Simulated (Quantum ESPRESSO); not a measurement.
# Near-edge structure at the Cd K edge of CdO (Monteponite, Fm-3m)

Aim: the near-edge shape at the Cd K edge of CdO (Monteponite, Fm-3m), and what the core hole does to it.

Main program and level: Quantum ESPRESSO 7.5; X-ray absorption near-edge structure, plane-wave PAW PBE, one-electron final states by a Lanczos continued fraction.

Report form: the programs' logs are mostly left out.

## 1. Starting point

Symmetry: Fm-3m, No. 225, cubic system. Conventional cell: a = 4.699 Å, b = 4.699 Å, c = 4.699 Å, α = 90.00°, β = 90.00°, γ = 90.00°. Cd has 6 O at 2.35 Å nearest. O has 6 Cd at 2.35 Å nearest. Farther neighbours and most contacts between anions are not listed.

## 2. Ground state of the crystal

A plain self-consistent run shows whether there is a gap, which decides the set-up of the core-hole run.

The PAW data sets are made with ld1.x, with reconstruction data.

Contents of scf.in:

```
&control
   calculation='scf', prefix='x', pseudo_dir='../pp', outdir='tmp', tprnfor=.true.
/
&system
   ibrav=0, nat=2, ntyp=2, nbnd=13
   ecutwfc=47, ecutrho=560
   occupations='smearing', smearing='mv', degauss=0.015
/
&electrons
   conv_thr=2.0e-08, electron_maxstep=120
   mixing_beta=0.5
/
ATOMIC_SPECIES
Cd3 1.0 Cd.pbe-n-kjpaw.UPF
O 1.0 O.pbe-n-kjpaw.UPF
CELL_PARAMETERS angstrom
  0.00000000 2.34950000 2.34950000
  2.34950000 0.00000000 2.34950000
  2.34950000 2.34950000 0.00000000
ATOMIC_POSITIONS crystal
Cd3  0.00000000 0.00000000 0.00000000
O    0.50000000 0.50000000 0.50000000
K_POINTS automatic
10 10 10 0 0 0
```

Run with:

```sh
> OMP_NUM_THREADS=1 mpirun --oversubscribe --bind-to none -np 4 pw.x -nk 4 -in scf.in > scf.out
```

It took 5.9 s on 4 MPI ranks of Intel Xeon 6975P-C (Granite Rapids), shared host; peak memory 0.09 GiB.

Absorbing atoms carry a label of their own (element plus a letter or digit), as the spectrum program needs them as separate species.

On this mesh the highest filled and lowest empty levels lie 0.59 eV apart, but the smearing tails reach them, so the set-up went on as for a metal, with the excited electron kept in a neutral cell.

## 3. Spectrum without a core hole, Cd atom 1

This cheap baseline ignores the attraction of the hole: it shows the absorber's empty states as they are in the ground state.

The absorber has 6 O at 2.35 Å (octahedral, site symmetry m-3m).

Contents of xspectra.in:

```
&input_xspectra
   calculation='xanes_dipole', edge='K'
   prefix='x', outdir='tmp', xiabs=1, xe0=10.2636
   xonly_plot=.false., x_save_file='xanes.sav'
   xniter=3000, xcheck_conv=20, xerror=0.005
   xcoordcrys=.false., xepsilon(1)=1, xepsilon(2)=0, xepsilon(3)=0
/
&plot
   xnepoint=501, xemin=-10, xemax=70, terminator=.true., cut_occ_states=.true.
   xgamma=0.4
/
&pseudos
   filecore='../Cd.wfc'
/
&cut_occ
   cut_desmooth=0.1, cut_stepl=0.05, cut_stepu=0.05, cut_ierror=1e-5
/
9 9 9 0 0 0
```

Run with:

```sh
> OMP_NUM_THREADS=1 mpirun --oversubscribe --bind-to none -np 4 xspectra.x -nk 4 -in xspectra.in > xspectra.out
```

Run time: 15 s. Hardware: 4 MPI ranks; peak memory 0.11 GiB; 61 s of CPU time.

The core hole lives too briefly for so narrow a line (tabulated full width 7.3 eV). The run keeps xgamma small, and the tables are broadened afterwards: Lorentzian half width 3.64 eV (not a setting of the program: the run's 0.4 eV curve was folded afterwards with a further Lorentzian).

The Cd K spectrum, Cd atom 1, no core hole (energy from the energy zero of the input (xe0, at the border of filled and empty states); intensity scaled to a mean of 1 over the first 20 eV; folded afterwards to Lorentzian half width 3.64 eV; the points at xe0, where the cut of filled states can leave a spike, are interpolated):

```
E (eV)  intensity
 -2.00       0.19
 -1.25       0.22
 -0.50       0.24
  0.25       0.27
  1.00       0.31
  1.75       0.35
  2.50       0.40
  3.25       0.46
  4.00       0.53
  4.75       0.61
  5.50       0.70
  6.25       0.79
  7.00       0.90
  7.75       1.01
  8.50       1.13
  9.25       1.24
 10.00       1.35
 10.75       1.44
 11.50       1.51
 12.25       1.55
 13.00       1.54
 13.75       1.48
 14.50       1.40
 15.25       1.31
 16.00       1.23
 16.75       1.16
 17.50       1.10
 18.25       1.06
 19.00       1.03
 19.75       1.00
 20.50       1.00
 21.25       1.00
 22.00       1.01
 22.75       1.03
 23.50       1.06
 24.25       1.08
 25.00       1.10
 25.75       1.11
 26.50       1.10
 27.25       1.08
 28.00       1.06
 28.75       1.04
 29.50       1.02
 30.25       1.01
 31.00       1.01
 31.75       1.01
```

Main maxima below 30 eV (height): 12.4 eV (1.55) and 25.7 eV (1.11). A K edge sees empty p states on the absorber.

## 4. Supercell without a hole, the energy reference

The photon energy needs a difference of total energies, so the cell and mesh of the coming hole run are first run without a hole.

Contents of scf.in:

```
&control
   calculation='scf', prefix='x', pseudo_dir='../pp', outdir='tmp', tprnfor=.true.
/
&system
   ibrav=0, nat=12, ntyp=2, nbnd=66
   ecutwfc=47, ecutrho=560
   occupations='smearing', smearing='mv', degauss=0.015
/
&electrons
   conv_thr=1.2e-07, electron_maxstep=120
   mixing_beta=0.5
/
ATOMIC_SPECIES
Cd 1.0 Cd.pbe-n-kjpaw.UPF
O 1.0 O.pbe-n-kjpaw.UPF
CELL_PARAMETERS angstrom
  2.34950000 4.69900000 2.34950000
  4.69900000 -2.34950000 -2.34950000
  -2.34950000 4.69900000 -2.34950000
ATOMIC_POSITIONS crystal
Cd   0.00000000 0.00000000 0.00000000
Cd   0.50000000 0.33333333 0.16666667
Cd   0.00000000 0.66666667 0.33333333
Cd   0.00000000 0.33333333 0.66666667
Cd   0.50000000 0.66666667 0.83333333
Cd   0.50000000 0.00000000 0.50000000
O    0.75000000 0.00000000 0.75000000
O    0.25000000 0.33333333 0.91666667
O    0.75000000 0.66666667 0.08333333
O    0.75000000 0.33333333 0.41666667
O    0.25000000 0.66666667 0.58333333
O    0.25000000 0.00000000 0.25000000
K_POINTS automatic
5 5 5 0 0 0
```

Run with:

```sh
> OMP_NUM_THREADS=1 mpirun --oversubscribe --bind-to none -np 4 pw.x -nk 4 -in scf.in > scf.out
```

It took 66 s on 4 MPI ranks; peak memory 0.39 GiB.

Reference energy: -925721.196 eV with the cores included.

## 5. The atom with a core hole

The final state has one core electron fewer, so a PAW data set is made for an atom with that hole.

Contents of Cd.pbe-n-kjpaw-1sch.ld1.in:

```
&input
   title='Cd', zed=48., rel=1, iswitch=3, dft='PBE',
   config='1s1 2s2 2p6 3s2 3p6 3d10 4s2 4p6 5s2 5p1 4d10'
/
&inputp
   file_pseudopw='Cd.pbe-n-kjpaw-1sch.UPF', author='',
   lpaw=.true.,
   pseudotype=3,
   lloc=-1,
   rcloc=2.4,
   which_augfun='PSQ',
   rmatch_augfun_nc=.true.,
   nlcc=.true.,
   new_core_ps=.true.,
   rcore=1.8,
   tm=.true.,
   zval=13,
   lgipaw_reconstruction=.true., use_paw_as_gipaw=.true.
/
6
5S  1  0  2.00  0.00  1.60  2.30  0.0
5S  1  0  0.00  6.00  1.60  2.30  0.0
5P  2  1  1.00  0.00  1.60  2.30  0.0
5P  2  1  0.00  8.00  1.60  2.30  0.0
4D  3  2  10.00  0.00  0.75  1.80  0.0
4D  3  2  0.00  4.30  0.75  1.80  0.0
```

Run with:

```sh
> ld1.x < Cd.pbe-n-kjpaw-1sch.ld1.in > Cd.pbe-n-kjpaw-1sch.ld1.out
```

Elapsed: 0.91 s, on 1 MPI rank; peak memory 0.12 GiB.

Removing the core electron and adding it to the valence shell costs the free atom 26820.1 eV.

## 6. Supercell with XCH, Cd atom 1

The holes are 5.8 Å apart. The excited electron is kept in the cell, where it fills the lowest empty states and screens the hole.

scf.in: that of step 4 with these lines changed.

```diff
@@ -4,3 +4,3 @@
 &system
-   ibrav=0, nat=12, ntyp=2, nbnd=66
+   ibrav=0, nat=12, ntyp=3, nbnd=68
    ecutwfc=47, ecutrho=560
@@ -13,2 +13,3 @@
 ATOMIC_SPECIES
+Cd0 1.0 Cd.pbe-n-kjpaw-1sch.UPF
 Cd 1.0 Cd.pbe-n-kjpaw.UPF
@@ -20,3 +21,3 @@
 ATOMIC_POSITIONS crystal
-Cd   0.00000000 0.00000000 0.00000000
+Cd0  0.00000000 0.00000000 0.00000000
 Cd   0.50000000 0.33333333 0.16666667
```

Run with:

```sh
> OMP_NUM_THREADS=1 mpirun --oversubscribe --bind-to none -np 4 pw.x -nk 4 -in scf.in > scf.out
```

Elapsed: 90 s, on 4 MPI ranks; peak memory 0.39 GiB; 6 min of CPU time.

Energy with the hole: -898897.385 eV, cores included.

## 7. Spectrum with XCH, Cd atom 1

The Lanczos recursion gives the spectrum without computing empty bands; each polarisation needs a run of its own on the full k mesh. xe0 is set between filled and empty states, and states below it are cut, here at the Fermi level, which holds the excited electron. The file of filecore holds the core orbital, taken from the hole-free data set.

xspectra.in: that of step 3 with these lines changed.

```diff
@@ -2,3 +2,3 @@
    calculation='xanes_dipole', edge='K'
-   prefix='x', outdir='tmp', xiabs=1, xe0=10.2636
+   prefix='x', outdir='tmp', xiabs=1, xe0=12.8863
    xonly_plot=.false., x_save_file='xanes.sav'
@@ -17,2 +17,2 @@
 /
-9 9 9 0 0 0
+5 5 5 0 0 0
```

xspectra_1.in, as its differences from xspectra.in of step 7:

```diff
@@ -5,3 +5,3 @@
    xniter=3000, xcheck_conv=20, xerror=0.005
-   xcoordcrys=.false., xepsilon(1)=1, xepsilon(2)=0, xepsilon(3)=0
+   xcoordcrys=.false., xepsilon(1)=0, xepsilon(2)=1, xepsilon(3)=0
 /
```

Run with:

```sh
> OMP_NUM_THREADS=1 mpirun --oversubscribe --bind-to none -np 4 xspectra.x -nk 4 -in xspectra.in > xspectra.out
```

It took 2.4 min on 4 MPI ranks; peak memory 0.3 GiB.

The Cd K spectrum, Cd atom 1, excited-electron core hole (neutral cell) (energy from the energy zero of the input (xe0, at the border of filled and empty states); intensity scaled to a mean of 1 over the first 20 eV; folded afterwards to Lorentzian half width 3.64 eV; the points at xe0, where the cut of filled states can leave a spike, are interpolated):

```
E (eV)  intensity
  -2.0       0.33
  -1.0       0.41
   0.0       0.50
   1.0       0.61
   2.0       0.75
   3.0       0.89
   4.0       1.05
   5.0       1.19
   6.0       1.30
   7.0       1.37
   8.0       1.39
   9.0       1.36
  10.0       1.28
  11.0       1.16
  12.0       1.04
  13.0       0.95
  14.0       0.88
  15.0       0.84
  16.0       0.81
  17.0       0.80
  18.0       0.80
  19.0       0.82
  20.0       0.85
  21.0       0.87
  22.0       0.89
  23.0       0.89
  24.0       0.87
  25.0       0.85
  26.0       0.83
  27.0       0.83
  28.0       0.84
  29.0       0.85
  30.0       0.85
  31.0       0.86
  32.0       0.87
```

Main maxima below 30 eV (height): 7.9 eV (1.39) and 22.5 eV (0.89). 

## 8. Spectrum with XCH, other settings, Cd atom 1

Another set-up is tried: k mesh from sound to 1×1×1.

xspectra.in: that of step 7 with these lines changed.

```diff
@@ -17,2 +17,2 @@
 /
-5 5 5 0 0 0
+1 1 1 0 0 0
```

Run with:

```sh
> OMP_NUM_THREADS=1 mpirun --oversubscribe --bind-to none -np 4 xspectra.x -in xspectra.in > xspectra.out
```

It took 7.4 s on 4 MPI ranks; peak memory 0.24 GiB.

The run finished. A setting was moved off its sound value on purpose, so it serves as a test and not as the result.

The fault put into the input: the spectrum is summed over the zone centre alone.

Against the first run the r.m.s. difference is 14 %. The highest intensity below 24 eV goes from 7.9 eV (1.39) to 8.4 eV (1.24).

```
E (eV)  first run  this run
  -2.0       0.33      0.33
  -0.5       0.45      0.45
   1.0       0.61      0.62
   2.5       0.82      0.82
   4.0       1.05      1.02
   5.5       1.25      1.14
   7.0       1.37      1.21
   8.5       1.39      1.24
  10.0       1.28      1.16
  11.5       1.10      1.06
  13.0       0.95      1.04
  14.5       0.86      1.08
  16.0       0.81      1.03
  17.5       0.80      0.90
  19.0       0.82      0.82
  20.5       0.86      0.79
  22.0       0.89      0.77
  23.5       0.88      0.73
  25.0       0.85      0.69
  26.5       0.83      0.65
  28.0       0.84      0.64
  29.5       0.85      0.65
  31.0       0.86      0.69
```

## 9. Supercell without a hole, the energy reference

The cell and mesh change for the next run, so it gets a reference energy of its own.

Contents of scf.in:

```
&control
   calculation='scf', prefix='x', pseudo_dir='../pp', outdir='tmp', tprnfor=.true.
/
&system
   ibrav=0, nat=6, ntyp=2, nbnd=33
   ecutwfc=47, ecutrho=560
   occupations='smearing', smearing='mv', degauss=0.015
/
&electrons
   conv_thr=6.0e-08, electron_maxstep=120
   mixing_beta=0.5
/
ATOMIC_SPECIES
Cd 1.0 Cd.pbe-n-kjpaw.UPF
O 1.0 O.pbe-n-kjpaw.UPF
CELL_PARAMETERS angstrom
  0.00000000 -2.34950000 -2.34950000
  0.00000000 -2.34950000 2.34950000
  -7.04850000 0.00000000 2.34950000
ATOMIC_POSITIONS crystal
Cd   0.00000000 0.00000000 0.00000000
Cd   0.66666667 0.33333333 0.33333333
Cd   0.33333333 0.66666667 0.66666667
O    0.83333333 0.16666667 0.66666667
O    0.50000000 0.50000000 0.00000000
O    0.16666667 0.83333333 0.33333333
K_POINTS automatic
8 8 8 0 0 0
```

Run with:

```sh
> OMP_NUM_THREADS=1 mpirun --oversubscribe --bind-to none -np 4 pw.x -nk 4 -in scf.in > scf.out
```

Run time: 28 s. Hardware: 4 MPI ranks; peak memory 0.22 GiB; 1.9 min of CPU time.

## 10. Supercell with XCH, Cd atom 1

A smaller cell brings the holes closer; here they are 3.3 Å apart.

Changed against the first core-hole run: supercell atoms from 12 to 6.

scf.in: that of step 9 with these lines changed.

```diff
@@ -4,3 +4,3 @@
 &system
-   ibrav=0, nat=6, ntyp=2, nbnd=33
+   ibrav=0, nat=6, ntyp=3, nbnd=34
    ecutwfc=47, ecutrho=560
@@ -13,2 +13,3 @@
 ATOMIC_SPECIES
+Cd0 1.0 Cd.pbe-n-kjpaw-1sch.UPF
 Cd 1.0 Cd.pbe-n-kjpaw.UPF
@@ -20,3 +21,3 @@
 ATOMIC_POSITIONS crystal
-Cd   0.00000000 0.00000000 0.00000000
+Cd0  0.00000000 0.00000000 0.00000000
 Cd   0.66666667 0.33333333 0.33333333
```

Run time: 28 s. Hardware: 4 MPI ranks; peak memory 0.24 GiB; 1.8 min of CPU time.

## 11. Spectrum with XCH, Cd atom 1

Changed against the first core-hole run: supercell atoms from 12 to 6.

xspectra.in: that of step 8 with these lines changed.

```diff
@@ -2,3 +2,3 @@
    calculation='xanes_dipole', edge='K'
-   prefix='x', outdir='tmp', xiabs=1, xe0=12.8863
+   prefix='x', outdir='tmp', xiabs=1, xe0=13.4822
    xonly_plot=.false., x_save_file='xanes.sav'
@@ -17,2 +17,2 @@
 /
-1 1 1 0 0 0
+7 7 7 0 0 0
```

Run with:

```sh
> OMP_NUM_THREADS=1 mpirun --oversubscribe --bind-to none -np 4 xspectra.x -nk 4 -in xspectra.in > xspectra.out
```

Run time: 1.7 min. Hardware: 4 MPI ranks; peak memory 0.19 GiB.

These settings depart from the first run's and aren't meant as converged.

Against the first run the r.m.s. difference is 3 %. The highest intensity below 24 eV goes from 7.9 eV (1.39) to 7.4 eV (1.38).

```
E (eV)  first run  this run
  -2.0       0.33      0.36
  -0.5       0.45      0.49
   1.0       0.61      0.66
   2.5       0.82      0.87
   4.0       1.05      1.09
   5.5       1.25      1.28
   7.0       1.37      1.38
   8.5       1.39      1.34
  10.0       1.28      1.21
  11.5       1.10      1.05
  13.0       0.95      0.92
  14.5       0.86      0.84
  16.0       0.81      0.81
  17.5       0.80      0.81
  19.0       0.82      0.84
  20.5       0.86      0.88
  22.0       0.89      0.90
  23.5       0.88      0.87
  25.0       0.85      0.84
  26.5       0.83      0.82
  28.0       0.84      0.83
  29.5       0.85      0.84
  31.0       0.86      0.86
```

(Part 1 of 2 ends here.)

[Logs are printed without paths, hosts, clocks, repeated set-up lines and the standing remarks that a program may print on its own settings, such as how far it seeks lower states.]

[Hosts, paths, dates, database ids (printed as entryN), source tags and the programs' standing remarks are cut or masked in the printed files.]

[Lists of maxima count a maximum above −3 eV only where it reaches 4 % of the highest in the window and stands out from its surroundings by 2 % of it (1.5 % where it reaches 55 %); shoulders and weaker maxima are passed over, and of the rest the first, up to two pre-edge ones and the few strongest are named.]
